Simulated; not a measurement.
# Site preference of a vacancy of Mg in glassy 76SiO2-24MgO (mol %) (94 atoms)

At which site of glassy 76SiO2-24MgO (mol %) (94 atoms) does a vacancy of Mg cost least, and what about the site decides it?

Main program and level: unnamed code; Kohn-Sham DFT, PBE, PAW (set soft_2), plane waves.

**1. The structure**

The cell holds 94 atoms: 26 Si, 8 Mg and 60 O. Its edges and angles: a = 10.793 Å, b = 10.793 Å, c = 10.793 Å, α = 90.0°, β = 90.0°, γ = 90.0°. 94 atoms (26 Si, 8 Mg, 60 O) placed at random at 2.34 g/cm³, melted at 4000 K for 10 ps at fixed volume with the Morse and Coulomb pair potential with partial charges (Pedone, Malavasi, Menziani, Cormack and Segre, J. Phys. Chem. B 110, 11780 (2006)). Quenched from 4000 K to 300 K at 50 K/ps and fixed volume, held 10 ps at zero pressure.

Limits known from the start: The quench rate of 50 K/ps far exceeds what a furnace or splat quench reaches, so expect more defects and frozen-in strain than in a real sample. The starting topology of bonds comes from the classical model, and needn't be the one that DFT or experiment would give. The Brillouin zone is sampled at Γ only, in a cell whose shortest periodic width is 11 Å.

**2. Single point at the start**

A single point comes first, to see the forces before anything moves.

Input file input.yaml:

```yaml
crystal:
  lattice:
    - [10.79285, 0.0, 0.0]
    - [0.0, 10.79285, 0.0]
    - [0.0, 0.0, 10.79285]
  atoms:
    - { symbol: Si, position: [0.38818, 0.31951, 0.76094] }
    - { symbol: Si, position: [0.1954, 0.4556, 0.92068] }
    - { symbol: Si, position: [0.16508, 0.11978, 0.77826] }
    - { symbol: Si, position: [0.11286, 0.99338, 0.29121] }
    - { symbol: Si, position: [0.04081, 0.45458, 0.66265] }
    - { symbol: Si, position: [0.87591, 0.18505, 0.83848] }
    - { symbol: Si, position: [0.73254, 0.96965, 0.7749] }
    - { symbol: Si, position: [0.7998, 0.25078, 0.22729] }
    - { symbol: Si, position: [0.06751, 0.34681, 0.16907] }
    - { symbol: Si, position: [0.68176, 0.32538, 0.47582] }
    - { symbol: Si, position: [0.66968, 0.35156, 0.75813] }
    - { symbol: Si, position: [0.30771, 0.28256, 0.31369] }
    - { symbol: Si, position: [0.69582, 0.98962, 0.30051] }
    - { symbol: Si, position: [0.53881, 0.33655, 0.1247] }
    - { symbol: Si, position: [0.1543, 0.85027, 0.65932] }
    - { symbol: Si, position: [0.30063, 0.47794, 0.53017] }
    - { symbol: Si, position: [0.01616, 0.61534, 0.28943] }
    - { symbol: Si, position: [0.22553, 0.98034, 0.03182] }
    - { symbol: Si, position: [0.60533, 0.6399, 0.80494] }
    - { symbol: Si, position: [0.85542, 0.76728, 0.89316] }
    - { symbol: Si, position: [0.53335, 0.62906, 0.07706] }
    - { symbol: Si, position: [0.77949, 0.74884, 0.16206] }
    - { symbol: Si, position: [0.93467, 0.68629, 0.55974] }
    - { symbol: Si, position: [0.13882, 0.72586, 0.90858] }
    - { symbol: Si, position: [0.70503, 0.84993, 0.52028] }
    - { symbol: Si, position: [0.47477, 0.09479, 0.43222] }
    - { symbol: Mg, position: [0.25391, 0.73533, 0.40525] }
    - { symbol: Mg, position: [0.88918, 0.00143, 0.10552] }
    - { symbol: Mg, position: [0.44431, 0.83688, 0.60087] }
    - { symbol: Mg, position: [0.54142, 0.60036, 0.45466] }
    - { symbol: Mg, position: [0.96546, 0.1916, 0.48203] }
    - { symbol: Mg, position: [0.49915, 0.0649, 0.95717] }
    - { symbol: Mg, position: [0.25679, 0.6999, 0.12515] }
    - { symbol: Mg, position: [0.42055, 0.9017, 0.22194] }
    - { symbol: O, position: [0.58539, 0.78916, 0.45402] }
    - { symbol: O, position: [0.54548, 0.01637, 0.31516] }
    - { symbol: O, position: [0.36912, 0.97445, 0.05506] }
    - { symbol: O, position: [0.19948, 0.06072, 0.90948] }
    - { symbol: O, position: [0.26171, 0.81584, 0.56386] }
    - { symbol: O, position: [0.35156, 0.14803, 0.37106] }
    - { symbol: O, position: [0.56926, 0.21553, 0.44918] }
    - { symbol: O, position: [0.52038, 0.47984, 0.0882] }
    - { symbol: O, position: [0.2778, 0.21222, 0.73836] }
    - { symbol: O, position: [0.03999, 0.47226, 0.24095] }
    - { symbol: O, position: [0.16892, 0.83492, 0.01727] }
    - { symbol: O, position: [0.79558, 0.27257, 0.37735] }
    - { symbol: O, position: [0.10395, 0.4423, 0.8042] }
    - { symbol: O, position: [0.85661, 0.88779, 0.81383] }
    - { symbol: O, position: [0.98958, 0.71243, 0.90146] }
    - { symbol: O, position: [0.94362, 0.56798, 0.65565] }
    - { symbol: O, position: [0.37518, 0.41036, 0.64255] }
    - { symbol: O, position: [0.19414, 0.60146, 0.96801] }
    - { symbol: O, position: [0.53003, 0.27377, 0.77594] }
    - { symbol: O, position: [0.99517, 0.63374, 0.43411] }
    - { symbol: O, position: [0.75024, 0.96593, 0.42954] }
    - { symbol: O, position: [0.42961, 0.71659, 0.15384] }
    - { symbol: O, position: [0.68044, 0.32353, 0.17162] }
    - { symbol: O, position: [0.78607, 0.10333, 0.7445] }
    - { symbol: O, position: [0.2861, 0.37028, 0.42958] }
    - { symbol: O, position: [0.23979, 0.90683, 0.31731] }
    - { symbol: O, position: [0.63154, 0.48855, 0.783] }
    - { symbol: O, position: [0.68924, 0.91187, 0.6521] }
    - { symbol: O, position: [0.71477, 0.86376, 0.2252] }
    - { symbol: O, position: [0.65014, 0.46107, 0.42985] }
    - { symbol: O, position: [0.07488, 0.08597, 0.39432] }
    - { symbol: O, position: [0.63147, 0.97259, 0.8843] }
    - { symbol: O, position: [0.83176, 0.81952, 0.03664] }
    - { symbol: O, position: [0.02255, 0.80158, 0.61198] }
    - { symbol: O, position: [0.15122, 0.04148, 0.14611] }
    - { symbol: O, position: [0.67085, 0.66123, 0.12044] }
    - { symbol: O, position: [0.43903, 0.32247, 0.24021] }
    - { symbol: O, position: [0.51548, 0.65683, 0.92951] }
    - { symbol: O, position: [0.12788, 0.38327, 0.03432] }
    - { symbol: O, position: [0.99135, 0.33587, 0.58899] }
    - { symbol: O, position: [0.80814, 0.74914, 0.52899] }
    - { symbol: O, position: [0.79471, 0.31472, 0.83698] }
    - { symbol: O, position: [0.50192, 0.22597, 0.03314] }
    - { symbol: O, position: [0.98302, 0.92574, 0.25747] }
    [... 10 atom lines left out ...]
    - { symbol: O, position: [0.70746, 0.33384, 0.61372] }
    - { symbol: O, position: [0.93775, 0.27089, 0.1808] }
    - { symbol: O, position: [0.15217, 0.99572, 0.69388] }
    - { symbol: O, position: [0.02003, 0.1775, 0.79412] }
    - { symbol: O, position: [0.14884, 0.67604, 0.25794] }
    - { symbol: O, position: [0.54571, 0.69202, 0.68663] }
kpoints:
  mp_grid: { grid: [1, 1, 1] }
hamiltonian:
  xc: pbe
scf:
  occupations: { method: fixed }
output:
  forces: true
```

Run with:

```bash
$ dft run input.yaml --threads 4 --pin off --max-ram 8192MiB --backend cpu --events-out ev --progress --plain --runs-dir out
```

Numbers of over 12 decimals in the logs are rounded to 6 here.

The program printed:

```text
Engine: dft, aarch64-unknown-linux-gnu
Pseudopotentials: kind: paw
Pseudopotential: Si, paw, valence charge 4, recommended cutoff 420 eV (normal), Si.paw
Pseudopotential: Mg, paw, valence charge 10, recommended cutoff 420 eV (normal), Mg.paw
Pseudopotential: O, paw, valence charge 6, recommended cutoff 420 eV (normal), O.paw
[... 5 lines on functional and potentials left out ...]
Crystal: 94 atoms, lattice volume = 1257.212 Å³
Basis set: ecut = 420 eV, 24573 PW (Γ), exchange–correlation on 150×150×150 points (8 copies of the dense FFT grid, shifted against one another)
Bands: 366, of which v1, the nominal top of the filled ones, is band 272 counted from 1 (271 counted from 0)
Symmetry: 1 space group operations
Space group: P1 (ITA 1), of the structure as read, at distance tolerance 1.1e-4 Å
k-points: 1
[... 7 lines on functional and potentials left out ...]
Initial density: superposition of atomic densities (neutral atoms: chi_scale 0, normalization atom), corrected by the library's trained network
Initial wavefunctions: pseudopotential atomic-orbital guess
Functional: x = pbe(κ = 0.804, μ = 0.219515), c = pbe(β = 0.066725)
SCF iter   1: F=—  HF=-66061.475252 eV  |F-HF|=—  |Δ(HF+E_count)|=         —  Δρ=2.28e-3  dr2=1.08e-1  ethr=1.77e-3  ⟨swp⟩=5.0  Hψ=1268  notcnv=0  defer=92
preconditioner: auto → Resta (q_TF=auto, 2.373 Å⁻¹)  ε∞=3.1  [insulator: Δε(μ)=2.490 eV  Ē_g=16.013 eV  n_scr=256 (ndim 8)  ℏωp=22.9 eV  f_vac=0.155  ε∞_Penn≈3.1]
SCF iter   2: F=—  HF=-66061.464262 eV  |F-HF|=—  |Δ(HF+E_count)|=   1.10e-2  Δρ=1.21e-3  dr2=2.78e-2  ethr=1.99e-5  ⟨swp⟩=3.0  Hψ=638  notcnv=0  defer=92
SCF iter   3: F=—  HF=-66061.464606 eV  |F-HF|=—  |Δ(HF+E_count)|=   3.44e-4  Δρ=5.83e-4  dr2=7.40e-3  ethr=5.11e-6  ⟨swp⟩=3.0  Hψ=469  notcnv=0  defer=81
automatic band count: iteration 3 solves 355 bands in place of 366: the levels show a gap, and the empty bands left out lie too high to hold charge; the band table lists the bands solved (type scf.n_extra_bands for more)
SCF iter   4: F=—  HF=-66061.463923 eV  |F-HF|=—  |Δ(HF+E_count)|=   6.83e-4  Δρ=2.02e-4  dr2=6.20e-4  ethr=1.36e-6  ⟨swp⟩=2.0  Hψ=468  notcnv=0  defer=81
SCF iter   5: F=—  HF=-66061.464025 eV  |F-HF|=—  |Δ(HF+E_count)|=   1.02e-4  Δρ=1.18e-4  dr2=1.49e-4  ethr=1.14e-7  ⟨swp⟩=2.0  Hψ=550  notcnv=0  defer=81
SCF iter   6: F=—  HF=-66061.464058 eV  |F-HF|=—  |Δ(HF+E_count)|=   3.29e-5  Δρ=3.73e-5  dr2=1.47e-5  ethr=2.73e-8  ⟨swp⟩=2.0  Hψ=481  notcnv=0  defer=79
SCF iter   7: F=—  HF=-66061.462348 eV  |F-HF|=—  |Δ(HF+E_count)|=   1.71e-3  Δρ=1.46e-5  dr2=2.59e-6  ethr=2.70e-9  ⟨swp⟩=2.0  Hψ=626  notcnv=0  defer=78
SCF iter   8: F=—  HF=-66061.462350 eV  |F-HF|=—  |Δ(HF+E_count)|=   2.15e-6  Δρ=6.64e-6  dr2=5.01e-7  ethr=4.76e-10  ⟨swp⟩=2.0  Hψ=517  notcnv=0  defer=78
SCF iter   9: F=-66061.462350 eV  HF=-66061.462350 eV  |F-HF|=2.43e-8  |Δ(HF+E_count)|=   1.86e-7  Δρ=2.48e-6  dr2=7.55e-8  ethr=1.84e-11  ⟨swp⟩=5.0  Hψ=1182  notcnv=0
SCF 1 converged in 9 iterations: F = -66061.462350 eV  dr2 = 7.55e-8
  greatest PAW one-centre occupation: 1.000 electrons in one spin orbital (limit 2), on the Mg atom at site 31 (counted from 0), in its partial waves of l = 1
SCF converged after 9 iterations
Free energy (F): -66061.462350 eV
Harris-Foulkes:  -66061.462350 eV  (|F-HF|=2.43e-8)
Internal energy: -66061.462350 eV  (E = F + TS)
E sigma→0 (E₀):  -66061.462350 eV
Fermi energy:    4.526186 eV
--- Per-component energies (eV) ---
  E_band       = -4881.694851
  E_kinetic    = 12496.661347
  E_local      = -45986.806444  (includes V_loc(G=0)·N_el)
  E_nonlocal   = 4273.701632
  E_hartree    = 17034.050993
  E_xc         = -6143.019292
  E_vxc        = -7229.543180  (∫ρ·V_xc dr)
  E_paw        = -25218.887621  (= ΣΔE_a)
  E_vpaw       = -2503.961462  (= ΣTr[D̂ρ^β])
  E_aug_tail   = 0.153846  (compensation charges beyond the density's cutoff)
  E_ewald      = -22517.316811
  E_smearing   = -0.000000  (= −TS)
  E_closure    = -0.000000  (closes the sum)
  Σ components = -66061.462350   (vs F -66061.462350, Δ=0.00e0)
--- Forces (eV/Å), atoms counted from 1 ---
  atom   1  Si    -1.61538966     0.50531685    -0.88054857
  atom   2  Si    -1.02295783    -2.39344751    -1.03746913
  atom   3  Si    -2.08570658     0.39978431    -0.01672580
  atom   4  Si    -0.27002730    -2.20151607    -1.59955583
  atom   5  Si     2.53852603    -1.04975538    -1.15876708
  atom   6  Si    -0.35220416    -1.30729328     0.33824149
  atom   7  Si     0.43711267     0.67246388     3.83287362
  atom   8  Si    -2.95438289     0.16799063     0.45274793
  atom   9  Si     1.79951282     0.56673669    -0.05446197
  atom  10  Si    -3.25201471    -0.84187737    -4.93498053
  atom  11  Si    -0.30793647    -1.71667384    -0.35007098
  atom  12  Si     4.88947708    -0.42579254     0.84826459
  atom  13  Si    -0.91498873     1.23843978    -1.42575936
  atom  14  Si    -2.26059007    -2.03455631     0.60411800
[...]
atom  93  O      0.63272064     0.08187856     0.51617758
  atom  94  O     -1.82858704     1.45356550    -2.42676690
  max |Σ_I F_I| component: 2.11e-4 eV/Å
```

Elapsed: 13 s, on 4 threads of Arm Neoverse V1, shared host; peak memory 1.4 GiB; 47 s of CPU time.

The column dr2 measures how far the density is from self-consistency, as an energy; F and HF (Harris–Foulkes) agree once it is small.

The r.m.s. force at the start is 1.3 eV/Å.

**3. Relaxation**

With the cell held, the atoms are moved downhill towards a nearby minimum.

Input file input.yaml:

```yaml
crystal:
  lattice:
    - [10.79285, 0.0, 0.0]
    - [0.0, 10.79285, 0.0]
    - [0.0, 0.0, 10.79285]
  atoms:
    [... the 94 atom lines of step 2 ...]
kpoints:
  mp_grid: { grid: [1, 1, 1] }
hamiltonian:
  xc: pbe
scf:
  occupations: { method: fixed }
output:
  forces: true
relax:
  f_tol: 0.05
  max_steps: 120
```

The program printed:

```text
[...]
Crystal: 94 atoms, lattice volume = 1257.212 Å³
Basis set: ecut = 420 eV, 24573 PW (Γ), exchange–correlation on 150×150×150 points (8 copies of the dense FFT grid, shifted against one another)
Bands: 366, of which v1, the nominal top of the filled ones, is band 272 counted from 1 (271 counted from 0)
Symmetry: 1 space group operations
[...]
k-points: 1
[...]
SCF iter   1: F=—  HF=-66061.475250 eV  |F-HF|=—  |Δ(HF+E_count)|=         —  Δρ=2.28e-3  dr2=1.08e-1  ethr=1.77e-3  ⟨swp⟩=5.0  Hψ=1268  notcnv=0  defer=92
[...]
SCF iter   6: F=-66061.462343 eV  HF=-66061.462343 eV  |F-HF|=1.78e-8  |Δ(HF+E_count)|=   7.98e-6  Δρ=3.75e-5  dr2=1.48e-5  ethr=1.15e-8  ⟨swp⟩=3.0  Hψ=1352  notcnv=0
SCF 1 converged in 6 iterations: F = -66061.462343 eV  dr2 = 1.48e-5
[...]
relax step   1: F+E_penalty+E_count = -66061.46234312 eV  Δ(F+E_penalty+E_count) = +0.000e0 eV  max|allowed force component| = 4.935e0 eV/Å  Δτ_max = 0.0000 Å  (6 SCF iters, dr2 threshold 6.25e-5 eV, accepted)
[... from here on, the SCF cycles and remarks between the steps are left out ...]
relax step   2: F+E_penalty+E_count = -66064.88479326 eV  Δ(F+E_penalty+E_count) = -3.422e0 eV  max|allowed force component| = 3.321e0 eV/Å  Δτ_max = 0.1658 Å  (6 SCF iters, dr2 threshold 1.00e-4 eV, accepted)
relax step   3: F+E_penalty+E_count = -66067.33807367 eV  Δ(F+E_penalty+E_count) = -2.453e0 eV  max|allowed force component| = 8.771e-1 eV/Å  Δτ_max = 0.1967 Å  (6 SCF iters, dr2 threshold 1.00e-4 eV, accepted)
relax step   4: F+E_penalty+E_count = -66067.96183376 eV  Δ(F+E_penalty+E_count) = -6.238e-1 eV  max|allowed force component| = 5.699e-1 eV/Å  Δτ_max = 0.2000 Å  (6 SCF iters, dr2 threshold 5.36e-5 eV, accepted)
relax step   5: F+E_penalty+E_count = -66068.35565643 eV  Δ(F+E_penalty+E_count) = -3.938e-1 eV  max|allowed force component| = 1.533e-1 eV/Å  Δτ_max = 0.2000 Å  (7 SCF iters, dr2 threshold 2.27e-5 eV, accepted)
relax step   6: F+E_penalty+E_count = -66068.44773088 eV  Δ(F+E_penalty+E_count) = -9.207e-2 eV  max|allowed force component| = 1.095e-1 eV/Å  Δτ_max = 0.2000 Å  (10 SCF iters, accepted)
relax step   7: F+E_penalty+E_count = -66068.46210674 eV  Δ(F+E_penalty+E_count) = -1.438e-2 eV  max|allowed force component| = 1.193e-1 eV/Å  Δτ_max = 0.0481 Å  (9 SCF iters, accepted)
relax step   8: F+E_penalty+E_count = -66068.50296445 eV  Δ(F+E_penalty+E_count) = -4.086e-2 eV  max|allowed force component| = 9.390e-2 eV/Å  Δτ_max = 0.1802 Å  (7 SCF iters, dr2 threshold 7.27e-6 eV, accepted)
relax step   9: F+E_penalty+E_count = -66068.44863237 eV  Δ(F+E_penalty+E_count) = +5.433e-2 eV  max|allowed force component| = 2.913e-1 eV/Å  Δτ_max = 0.2000 Å  (7 SCF iters, dr2 threshold 5.46e-6 eV, rejected (line search))
relax step  10: F+E_penalty+E_count = -66068.51040994 eV  Δ(F+E_penalty+E_count) = -7.445e-3 eV  max|allowed force component| = 6.313e-2 eV/Å  Δτ_max = 0.1000 Å  (9 SCF iters, accepted)
relax step  11: F+E_penalty+E_count = -66068.51516362 eV  Δ(F+E_penalty+E_count) = -4.754e-3 eV  max|allowed force component| = 2.934e-2 eV/Å  Δτ_max = 0.1000 Å  (9 SCF iters, accepted)
SCF converged after 9 iterations
Free energy (F): -66068.515164 eV
[...]
Internal energy: -66068.515164 eV  (E = F + TS)
E sigma→0 (E₀):  -66068.515164 eV
Fermi energy:    3.803070 eV
[...]
Σ components = -66068.515164   (vs F -66068.515164, Δ=0.00e0)
--- Forces (eV/Å), atoms counted from 1 ---
  atom   1  Si     0.00299554    -0.00328948     0.00004724
  atom   2  Si    -0.00744236    -0.00641655    -0.00031393
  atom   3  Si    -0.00194149     0.00480001    -0.00523431
  atom   4  Si    -0.01159205    -0.00384382    -0.02045395
[...]
atom  94  O     -0.00682684     0.00846526    -0.00973501
  max |Σ_I F_I| component: 7.08e-5 eV/Å
--- Relaxed structure (11 steps of the walk, 10 accepted, 0 SCFs on fresh bases) ---
  F+E_penalty+E_count = -66068.51516362 eV   max|allowed force component| = 2.934e-2 eV/Å
  atoms:
    - { symbol: Si, position: [0.366773, 0.321896, 0.769590] }
    - { symbol: Si, position: [0.164863, 0.457168, 0.917298] }
    - { symbol: Si, position: [0.150995, 0.122290, 0.775720] }
    - { symbol: Si, position: [0.117000, 0.977374, 0.283477] }
[...]
- { symbol: O, position: [0.543577, 0.677365, 0.682485] }
```

Wall time 1.9 min (4 threads); peak memory 1.4 GiB; 7.4 min of CPU time.

The relaxation converged after 11 steps, 7.05 eV below its start, with a largest force component of 0.029 eV/Å.

**4. Single point at the relaxed geometry**

The electronic structure is read at the final geometry, in a run of its own.

Input file input.yaml:

```yaml
crystal:
  lattice:
    - [10.79285, 0.0, 0.0]
    - [0.0, 10.79285, 0.0]
    - [0.0, 0.0, 10.79285]
  atoms:
    - { symbol: Si, position: [0.36677, 0.3219, 0.76959] }
    - { symbol: Si, position: [0.16486, 0.45717, 0.9173] }
    - { symbol: Si, position: [0.151, 0.12229, 0.77572] }
    - { symbol: Si, position: [0.117, 0.97737, 0.28348] }
    - { symbol: Si, position: [0.04586, 0.46048, 0.65079] }
    - { symbol: Si, position: [0.87047, 0.16867, 0.84178] }
    [... 82 atom lines left out ...]
    - { symbol: O, position: [0.68774, 0.30062, 0.62876] }
    - { symbol: O, position: [0.93605, 0.26246, 0.18633] }
    - { symbol: O, position: [0.14387, 0.01355, 0.67103] }
    - { symbol: O, position: [0.01798, 0.19064, 0.79539] }
    - { symbol: O, position: [0.16372, 0.64548, 0.24299] }
    - { symbol: O, position: [0.54358, 0.67737, 0.68249] }
kpoints:
  mp_grid: { grid: [1, 1, 1] }
hamiltonian:
  xc: pbe
scf:
  occupations: { method: fixed }
output:
  forces: true
  stress: true
  populations: intrinsic
  dos:
    method: { smearing: { sigma: 0.1 } }
    de: 0.1
    projected: { site_lists: { Mg: [Mg], O: [O], Si: [Si] } }
  eigenvalues: true
  write_density: true
  write_potential: true
  volumetric_format: npy
  elf: true
```

The program printed:

```text
[...]
Crystal: 94 atoms, lattice volume = 1257.212 Å³
Basis set: ecut = 420 eV, 24573 PW (Γ), exchange–correlation on 150×150×150 points (8 copies of the dense FFT grid, shifted against one another)
Bands: 366, of which v1, the nominal top of the filled ones, is band 272 counted from 1 (271 counted from 0)
Symmetry: 1 space group operations
[...]
k-points: 1
[...]
SCF iter   1: F=—  HF=-66068.512227 eV  |F-HF|=—  |Δ(HF+E_count)|=         —  Δρ=1.91e-3  dr2=5.69e-2  ethr=1.77e-3  ⟨swp⟩=4.0  Hψ=1406  notcnv=0  defer=90
[...]
SCF iter   9: F=-66068.515148 eV  HF=-66068.515148 eV  |F-HF|=9.50e-9  |Δ(HF+E_count)|=   1.27e-7  Δρ=1.96e-6  dr2=4.48e-8  ethr=1.84e-11  ⟨swp⟩=23.0  Hψ=3259  notcnv=0
SCF 1 converged in 9 iterations: F = -66068.515148 eV  dr2 = 4.48e-8
[...]
SCF converged after 9 iterations
Free energy (F): -66068.515148 eV
[...]
Internal energy: -66068.515148 eV  (E = F + TS)
E sigma→0 (E₀):  -66068.515148 eV
Fermi energy:    3.802770 eV
[...]
--- Forces (eV/Å), atoms counted from 1 ---
  atom   1  Si     0.00388341    -0.00530151     0.00072224
  atom   2  Si    -0.00664034    -0.00804815    -0.00043393
  atom   3  Si    -0.00352449     0.00365093    -0.00571226
  atom   4  Si    -0.01055919    -0.00201281    -0.02040182
  atom   5  Si    -0.00002010    -0.00926124    -0.00080445
  atom   6  Si     0.00373923    -0.00086380     0.00750078
  atom   7  Si     0.00159297    -0.02143429     0.02768036
  atom   8  Si     0.02251118    -0.00187767    -0.01211889
  atom   9  Si    -0.01242961     0.01783478     0.00346576
  atom  10  Si     0.00811463     0.00317466     0.01213886
  atom  11  Si     0.00520079     0.00557489     0.00247865
  atom  12  Si     0.00418800     0.00876471    -0.00251080
  atom  13  Si    -0.01424993     0.00551064    -0.01252762
  atom  14  Si     0.00548185     0.01457321    -0.00148819
[...]
atom  93  O     -0.00516170    -0.00412345    -0.00166046
  atom  94  O     -0.00767841     0.00820446    -0.01080793
  max |Σ_I F_I| component: 1.56e-4 eV/Å
--- Stress (GPa, compression-positive) ---
       -3.749297       1.780152       0.321918
        1.780153       0.210677      -0.701708
        0.321920      -0.701710       2.214660
  P = ⅓ Tr σ = -0.4413 GPa (-4.413 kbar)
--- Band table (eV) ---
[...]
--- intrinsic populations: 94 sites ---
  site symbol       q [e]
     0     Si      2.2622
     1     Si      2.2505
     2     Si      2.2562
[...]
93      O      7.1241
  spilling = 0.000000 (of n_electrons = 544.000000)
```

The job ended after 22 s (4 threads; peak memory 1.5 GiB; 86 s of CPU time).

Numbers from this run:

- free energy: -66068.5151 eV
- free energy per atom: -702.8565 eV/atom
- SCF cycles: 9
- pressure: -0.4413 GPa
- r.m.s. force component: 0.00857 eV/Å
- longest force: 0.03505 eV/Å
- Fermi energy: 3.803 eV
- gap (highest filled to lowest empty level): 3.339 eV

(Continued in part 2 of 2.)

[Logs are printed without paths, hosts, clocks, repeated set-up lines and the standing remarks that a program may print on its own settings, such as how far it seeks lower states.]

[Hosts, paths, dates, database ids (printed as entryN), source tags and the programs' standing remarks are cut or masked in the printed files.]
